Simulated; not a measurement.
# MgF2 (P4_2/mnm):Pt_Mg, thermodynamic levels from a 72-atom cell

Aim: at which Fermi levels does Pt_Mg in MgF2 (P4_2/mnm) change its charge? The model is a cell of 72 host atoms with 1 Mg taken out and 1 Pt put in.

Method: place-levels on PBEsol runs: charge-transition levels and formation energies with image-charge correction and potential alignment at the atomic sites; PAW set soft_1.

### 1. The starting structure

The cell holds 72 atoms: 23 Mg, 48 F and 1 Pt. Its edges and angles: a = 9.279 Å, b = 9.279 Å, c = 9.191 Å, α = 90.0°, β = 90.0°, γ = 90.0°. It derives from MgF2 (space group P4_2/mnm). Nearest the centre at fractional (0.500, 0.500, 0.667): Pt68 at 0.00 Å, F15 at 1.99 Å, F71 at 1.99 Å, F28 at 2.00 Å, F54 at 2.00 Å, F34 at 2.00 Å, F48 at 2.00 Å, Mg62 at 3.06 Å.

As a file:

```xyz
72
Lattice="9.2787 0.0000 0.0000 0.0000 9.2787 0.0000 0.0000 0.0000 9.1909" Properties=species:S:1:pos:R:3 pbc="T T T"
Mg    2.3197    2.3197    1.5318
Mg    0.0000    0.0000    0.0000
F     3.2315    3.2315    0.0000
F     3.7276    0.9118    1.5318
F     1.4079    1.4079    0.0000
F     0.9118    3.7276    1.5318
Mg    2.3197    2.3197    4.5955
Mg    0.0000    0.0000    3.0636
F     3.2315    3.2315    3.0636
F     3.7276    0.9118    4.5955
F     1.4079    1.4079    3.0636
F     0.9118    3.7276    4.5955
Mg    2.3197    2.3197    7.6591
Mg    0.0000    0.0000    6.1273
F     3.2315    3.2315    6.1273
F     3.7276    0.9118    7.6591
F     1.4079    1.4079    6.1273
F     0.9118    3.7276    7.6591
Mg    2.3197    6.9591    1.5318
Mg    0.0000    4.6394    0.0000
F     3.2315    7.8709    0.0000
F     3.7276    5.5512    1.5318
F     1.4079    6.0472    0.0000
F     0.9118    8.3669    1.5318
Mg    2.3197    6.9591    4.5955
Mg    0.0000    4.6394    3.0636
F     3.2315    7.8709    3.0636
F     3.7276    5.5512    4.5955
F     1.4079    6.0472    3.0636
F     0.9118    8.3669    4.5955
Mg    2.3197    6.9591    7.6591
Mg    0.0000    4.6394    6.1273
F     3.2315    7.8709    6.1273
F     3.7276    5.5512    7.6591
F     1.4079    6.0472    6.1273
F     0.9118    8.3669    7.6591
Mg    6.9591    2.3197    1.5318
Mg    4.6394    0.0000    0.0000
F     7.8709    3.2315    0.0000
F     8.3669    0.9118    1.5318
F     6.0472    1.4079    0.0000
F     5.5512    3.7276    1.5318
Mg    6.9591    2.3197    4.5955
Mg    4.6394    0.0000    3.0636
F     7.8709    3.2315    3.0636
F     8.3669    0.9118    4.5955
F     6.0472    1.4079    3.0636
F     5.5512    3.7276    4.5955
Mg    6.9591    2.3197    7.6591
Mg    4.6394    0.0000    6.1273
F     7.8709    3.2315    6.1273
F     8.3669    0.9118    7.6591
F     6.0472    1.4079    6.1273
F     5.5512    3.7276    7.6591
Mg    6.9591    6.9591    1.5318
Mg    4.6394    4.6394    0.0000
F     7.8709    7.8709    0.0000
F     8.3669    5.5512    1.5318
F     6.0472    6.0472    0.0000
F     5.5512    8.3669    1.5318
Mg    6.9591    6.9591    4.5955
Mg    4.6394    4.6394    3.0636
F     7.8709    7.8709    3.0636
F     8.3669    5.5512    4.5955
F     6.0472    6.0472    3.0636
F     5.5512    8.3669    4.5955
Mg    6.9591    6.9591    7.6591
Pt    4.6394    4.6394    6.1273
F     7.8709    7.8709    6.1273
F     8.3669    5.5512    7.6591
F     6.0472    6.0472    6.1273
F     5.5512    8.3669    7.6591
```

Screening for the image-charge correction: ε∞ = (2.03, 2.03, 2.06), ε0 = (5.73, 5.73, 4.84), from a response run on this crystal (DFPT, PBEsol) at that run's own cell.

The cell's shortest repeat is 9.2 Å.

### 2. The runs of each charge state

A transition level is the Fermi level at which two charge states cost the same, so each charge needs its own total energy, at its own relaxed structure.

Random displacements of about 0.05 Å break the site symmetry at the start, so that the relaxation can reach a distorted minimum if there is one. Forces are taken at one point at (¼, ¼, ¼). The cell holds 1 electron more than the neutral one, with a uniform background that keeps it neutral on the whole. The electron count is odd, so at least one spin is unpaired; this run locks the moment at 1 μB.

The sampling was tested on the host first: at the k-points planned (1x1x1 shifted 0.25 0.25 0.25) its energy lies 0.000 eV an atom from the dense-mesh value, under the bound of 0.02 eV set for this test; that bounds the host's error, not the defect's.

One of the inputs; charge, spin and start change from state to state.

qm1_M1.relax/input.yaml reads:

```yaml
crystal:
  lattice:
    - [4.63936861, 0.0, 0.0]
    - [0.0, 4.63936861, 0.0]
    - [0.0, 0.0, 3.06364118]
  atoms:
    - { symbol: Mg, position: [0.5, 0.5, 0.5] }
    - { symbol: Mg, position: [0.0, 0.0, 0.0] }
    - { symbol: F, position: [0.69653738, 0.69653738, 0.0] }
    - { symbol: F, position: [0.80346262, 0.19653738, 0.5] }
    - { symbol: F, position: [0.30346262, 0.30346262, 0.0] }
    - { symbol: F, position: [0.19653738, 0.80346262, 0.5] }
  supercell: [2, 2, 3]
  defects: [{ substitution: { at: 67, symbol: Pt } }]
total_charge: -1
basis:
  ecutwfc: 420
  xc_grid: 2
hamiltonian:
  xc: pbesol
  pseudopotentials: { kind: paw, paw: { folder: soft_1 }, xc_functional: pbe }
kpoints:
  mp_grid: { grid: [1, 1, 1], shift: [0.25, 0.25, 0.25] }
magnetization:
  spin_polarized: true
  initial_magnetization: 1
  spin_locking: { lock_magnetization: hard }
scf:
  occupations: { method: fixed }
  max_iter: 100
output:
  forces: true
  charged_corrections: { epsilon: [2.03, 2.03, 2.06], static_epsilon: [5.73, 5.73, 4.84] }
relax:
  f_tol: 0.02
  max_steps: 80
  random_displacement: { amplitude: 0.05, seed: 7735 }
checkpoint:
  write: "../qm1_M1.relax.run"
  compress: false
  write_wavefunctions: true
  write_every: 100000
```

Started as:

```sh
> dft run input.yaml --threads 4 --pin off --max-ram 7536MiB --backend cpu --events-out ev --progress --plain --runs-dir out
```

The relaxed structure is kept and the sampling changed to a 2×2×2 shifted mesh.

The run of this state that the levels use, under PBEsol:

qm1_M1.point/input.yaml reads:

```yaml
crystal:
  checkpoint: "../qm1_M1.relax.run"
  host: checkpoint
total_charge: -1
basis:
  ecutwfc: 420
  xc_grid: 2
hamiltonian:
  xc: pbesol
  pseudopotentials: { kind: paw, paw: { folder: soft_1 }, xc_functional: pbe }
kpoints:
  mp_grid: { grid: [2, 2, 2], shift: [0.5, 0.5, 0.5] }
magnetization:
  spin_polarized: true
  initial_magnetization: 1
  spin_locking: { lock_magnetization: hard }
scf:
  occupations: { method: fermi_dirac, width: 0.01 }
  max_iter: 100
output:
  forces: true
  eigenvalues: true
  charged_corrections:
    epsilon: [2.03, 2.03, 2.06]
    static_epsilon: [5.73, 5.73, 4.84]
    defect_position: [0.5, 0.5, 0.666667]
  eigenstates: { localisation: true }
  populations: true
  efg: {}
  band_densities: [{ bands: [v1, v1] }, { bands: [c1, c1] }]
  write_density: true
  write_potential: true
  volumetric_format: npy
checkpoint:
  read: "../qm1_M1.relax.run"
  write: "../qm1_M1.point.run"
  compress: false
  write_wavefunctions: false
  write_every: 100000
```

Relaxations under PBEsol at one point at (¼, ¼, ¼); times on 4 threads of Arm Neoverse V1, shared host:

```csv
charge,moment (μB),occupations,outcome,steps,largest displacement against the far atoms (Å),time
−1,1,fixed,converged,8,0.63,4.3 min
0,0,fixed,converged,9,0.57,2.7 min
+1,1,fixed,converged,10,0.20,4.5 min
```

Single points under PBEsol at a 2×2×2 shifted mesh; times on 4 threads of Arm Neoverse V1, shared host:

```csv
charge,moment (μB),occupations,outcome,time
−1,1,fermi-dirac,converged,3.4 min
0,0,fermi-dirac,converged,85 s
+1,1,fermi-dirac,converged,3.3 min
```

Distances (Å) from Pt68 to the nearest atoms after relaxation with PBEsol:

```csv
charge,moment (μB),1.,2.,3.,4.,5.,6.
−1,1,F 2.11,F 2.11,F 2.26,F 2.26,F 2.62,F 2.62
0,0,F 2.00,F 2.00,F 2.00,F 2.00,F 2.57,F 2.57
+1,1,F 1.97,F 1.97,F 1.99,F 1.99,F 2.20,F 2.20
```

### 3. Placing the levels, PBEsol

A charged cell interacts with its images and the background, and its potential has another zero than the host's. place-levels removes the first by a point-charge model, screened by the static dielectric constant since the ions have relaxed around the charge, and the second by comparing potentials at atoms far from the defect.

The host is a run of the defect-free crystal in the same cutoffs, grids and k-points, so that basis and sampling errors cancel in part in the differences. Its band edges come from a run of the primitive cell that searches the zone for them. The host is run in a cell of 18 atoms on a matching mesh. Chemical potentials are energies per atom of Mg (hcp) and Pt (fcc), run with the same functional and cutoff.

levels.point.yaml reads:

```yaml
host:
  run: host.point.run
  levels_from: { run: edges.point.run }
states: [qm1_M1.point.run, q0.point.run, qp1_M1.point.run]
geometry_from:
  qm1_M1.point.run: qm1_M1.relax.run
  q0.point.run: q0.relax.run
  qp1_M1.point.run: qp1_M1.relax.run
  host.point.run: host.relax.run
chemical_potentials:
  Mg:
    energy: -1912.054729
    dataset: "<sha256 of the dataset>"
  Pt:
    energy: -12385.388037
    dataset: "<sha256 of the dataset>"
epsilon: [2.03, 2.03, 2.06]
static_epsilon: [5.73, 5.73, 4.84]
vertical:
  - { from: qm1_M1.point.run, to: qm1_M1.point_neutral.run }
  - { from: qp1_M1.point.run, to: qp1_M1.point_neutral.run }
```

Started as:

```sh
> dft place-levels levels.point.yaml -- --threads 4 --pin off --max-ram 7536MiB
```

Numbers of over 12 decimals in the logs are rounded to 6 here.

Output:

```text
[... repeated set-up lines and file paths are left out, and long positions are rounded to six places ...]
(+1/0) 3.019 eV above the valence edge, 3.868 eV under the conduction edge
(0/-1) 5.102 eV above the valence edge, 1.785 eV under the conduction edge
formation energy of charge +1: +6.698 eV with the Fermi level at the valence edge
formation energy of charge 0: +9.717 eV with the Fermi level at the valence edge
formation energy of charge -1: +14.820 eV with the Fermi level at the valence edge
vertical -1 to 0: no energy, since no alignment is typed
  the change from vertical[0].from (qm1_M1.point.run) to vertical[0].to (qm1_M1.point_neutral.run): by its potential at epsilon [2.03, 2.03, 2.06] it stands at 0.500 0.500 0.667, with an rms radius of about 1.9 Å (1.0 1.0 1.1 Å across the planes of the cell's [...]
vertical +1 to 0: no energy, since no alignment is typed
  the change from vertical[1].from (qp1_M1.point.run) to vertical[1].to (qp1_M1.point_neutral.run): by its potential at epsilon [2.03, 2.03, 2.06] it stands at 0.499 0.500 0.667, with an rms radius of about 1.8 Å (0.9 0.9 1.3 Å across the planes of the cell's [...]
  edges by pbesol of host.levels_from (edges.point.run), its mesh sampled to repeats of 27.57 Å (the valence edge +0.099 eV and the conduction edge -0.585 eV from those of the host's own run), gap 6.887 eV; the host is sampled to repeats of 26.12 Å
  the defect's cells are sampled to repeats of 26.12 Å, like sampling
  charge +1: -94899.6124 eV with its correction of +0.680 eV, at epsilon [5.73, 5.73, 4.84], aligned at sites: +0.2732 eV, mean over 37 atomic sites at or beyond 4.60 Å from the defect at [0.5000, 0.5000, 0.6667], with +0.000000 for the charge's moments and [...]
  charge 0: +0.000 eV for its dipole among its images, +0.000 omitted
  charge -1: -94887.0808 eV with its correction of +0.127 eV, at epsilon [5.73, 5.73, 4.84], aligned at sites: +0.2796 eV, mean over 37 atomic sites at or beyond 4.60 Å from the defect at [0.5000, 0.5000, 0.6667], with -0.058292 for the charge's moments and [...]
  of states[2] (qp1_M1.point.run): its alignment with the host at atomic sites is doubtful: the mean over the far sites moves by +0.0902 eV from their farther parts to their nearer, more than 0.05 eV. [...]
  of states[1] (q0.point.run): its alignment with the host at atomic sites is doubtful: the mean over the far sites moves by +0.1041 eV from their farther parts to their nearer, more than 0.05 eV. [...]
  of states[0] (qm1_M1.point.run): its alignment with the host at atomic sites is doubtful: the mean over the far sites moves by +0.1058 eV from their farther parts to their nearer, more than 0.05 eV. [...]
  of vertical[0].from (qm1_M1.point.run): stability_check_not_made
  vertical[0].to (qm1_M1.point_neutral.run): levels filled in part (TS 0.003 eV): its energy is of no whole electron's
  of vertical[1].from (qp1_M1.point.run): its displacements don't fall off away from the defect: farther atoms stand 0.015 Å off the host's places. [...]
  vertical[1].to (qp1_M1.point_neutral.run): levels filled in part (TS 0.007 eV): its energy is of no whole electron's
  of vertical[1].to (qp1_M1.point_neutral.run): its displacements don't fall off away from the defect: farther atoms stand 0.015 Å off the host's places. [...]
```

The job ended after 0.38 s (4 threads of Arm Neoverse V1, shared host).

Levels between the charges placed, in eV above the valence top:

```csv
,gap (eV),(+1/0),(0/−1)
PBEsol,6.89,3.02,5.10
```

Corrections by state:

```csv
charge,moment (μB),image terms and alignment (eV),band filling (eV),ε used,"over the lowest of its charge, as the program ranks them, band filling apart (eV)"
+1,1.0,0.680,-,"principal values (4.84, 5.73, 5.73)",0.000
0,0.0,0.000,-,-,0.000
−1,1.0,0.127,-,"principal values (4.84, 5.73, 5.73)",0.000
```

The charged structures listed were also run neutral, and place-levels reads from each pair, by the potential or the spins, how wide the charge is by which they differ; that can be the carrier of either run.

```csv
charge,rms radius (Å),spread where it is widest against the cell (Å),wide from (Å),reading
+1,1.8,1.28,1.59,narrow
−1,1.9,1.13,1.59,narrow
```

The neutral runs of these pairs need not share the spin of the lowest neutral state, and very wide values only mean spread over the cell.

From the program's caveats on the states, each cut to its opening words:

- charge +1 (1 μB): its alignment with the host at atomic sites is doubtful: the mean over the far sites moves by +0.0902 eV from their farther parts to their nearer, more than [...]
- charge +1 (1 μB): its displacements don't fall off away from the defect: farther atoms stand 0.015 Å off the host's places
- charge +1 (1 μB), −1 (1 μB): flagged: stability check not made
- charge 0: its alignment with the host at atomic sites is doubtful: the mean over the far sites moves by +0.1041 eV from their farther parts to their nearer, more than [...]
- charge −1 (1 μB): its alignment with the host at atomic sites is doubtful: the mean over the far sites moves by +0.1058 eV from their farther parts to their nearer, more than [...]
- charge −1 (1 μB): the far atoms show a dipole or second moment of the defect's charge, for which the correction takes or leaves out 0.058 eV: further moments aren't read, and [...]

Chemical potentials of the elements' reference phases, run alike. Formation energy by charge state (elemental references; gap 6.89 eV):

```csv
charge,at valence top (eV),at conduction bottom (eV),correction included (eV)
+1,6.70,13.59,0.68
0,9.72,9.72,0.00
−1,14.82,7.93,0.13
```

```tsv
Fermi level (eV)	lowest formation energy (eV)
0.00	6.70
0.63	7.32
1.25	7.95
1.88	8.57
2.50	9.20
3.13	9.72
3.76	9.72
4.38	9.72
5.01	9.72
5.64	9.18
6.26	8.56
6.89	7.93
```

### 4. The same at the relaxations' own k-points

The relaxations' own energies give the levels at their sampling, for comparison.

levels.relax_mesh.yaml reads:

```yaml
host:
  run: host.relax.run
  levels_from: { run: edges.relax.run }
states: [qm1_M1.relax.run, q0.relax.run, qp1_M1.relax.run]
chemical_potentials:
  Mg:
    energy: -1912.054729
    dataset: "<sha256 of the dataset>"
  Pt:
    energy: -12385.388037
    dataset: "<sha256 of the dataset>"
```

Started as:

```sh
> dft place-levels levels.relax_mesh.yaml -- --threads 4 --pin off --max-ram 7536MiB
```

Output:

```text
(+1/0) 3.019 eV above the valence edge, 3.868 eV under the conduction edge
(0/-1) 5.102 eV above the valence edge, 1.785 eV under the conduction edge
formation energy of charge +1: +6.697 eV with the Fermi level at the valence edge
formation energy of charge 0: +9.716 eV with the Fermi level at the valence edge
formation energy of charge -1: +14.818 eV with the Fermi level at the valence edge
  edges by pbesol of host.levels_from (edges.relax.run), its mesh sampled to repeats of 27.57 Å (the valence edge +0.099 eV and the conduction edge -0.585 eV from those of the host's own run), gap 6.887 eV; the host is sampled to repeats of 13.06 Å
[... the lines on each state left out ...]
```

Wall time 0.14 s (4 threads).

Levels between neighbouring charges, in eV above the valence top:

```csv
,gap (eV),(+1/0),(0/−1)
"one point at (¼, ¼, ¼)",6.89,3.02,5.10
a 2×2×2 shifted mesh,6.89,3.02,5.10
```

Going from one point at (¼, ¼, ¼) to a 2×2×2 shifted mesh moves the levels that carry no band-filling term by up to 0.00 eV and formation energies against the elements by up to 0.00 eV.

### 5. Outcome

```yaml
gap_of_the_host: 6.89 eV (PBEsol)
level_plus_1_over_0: 3.02 eV above the valence top
level_0_minus_1: 5.10 eV above the valence top
lowest_of_the_charges_placed_just_above_the_valence_top_0p02_ev: +1
lowest_of_the_charges_placed_just_below_the_conduction_bottom_0p02_ev: −1
lowest_formation_energy_at_mid_gap_of_the_charges_run_elemental_references: 9.72 eV
```

In words: Of the charges placed (−1, 0 and +1), the lowest changes at 3.02 eV (+1/0) and 5.10 eV (0/−1) above the valence top, in a gap of 6.89 eV. Charges above +1 and below −1 were not placed, so these runs say nothing of levels that involve them. States placed: +1 at 1 μB; 0 at 0 μB; −1 at 1 μB. Other spin states or structures, where not listed, weren't placed. Pt is taken at its element; compounds, which aren't counted here, bound the chemical potentials and would shift these formation energies. Going from one point at (¼, ¼, ¼) to a 2×2×2 shifted mesh moves the levels that carry no band-filling term by up to 0.00 eV and formation energies against the elements by up to 0.00 eV. The program doubts the alignment of potentials for at least one state, a sign that the cell is small. Limits: PBEsol makes the gap too small and tends to spread out bound carriers; where a gas molecule sets a chemical potential or the host's formation energy, its binding is uncorrected; spin–orbit coupling, which can matter with heavy atoms, is left out.

[Logs are printed without paths, hosts, clocks, repeated set-up lines and the standing remarks that a program may print on its own settings, such as how far it seeks lower states.]

[Hosts, paths, dates, database ids (printed as entryN), source tags and the programs' standing remarks are cut or masked in the printed files.]

[Where a table of states has a column of steps, it counts the stored structures, which are thinned; the runs took as many ionic steps or more.]

[A defect's name tells the site on which it was built; relaxed atoms can leave that site.]

[For some hosts the program warned that the k-mesh of the response run may be too coarse for force constants and the static dielectric constant; such warnings are not shown here.]
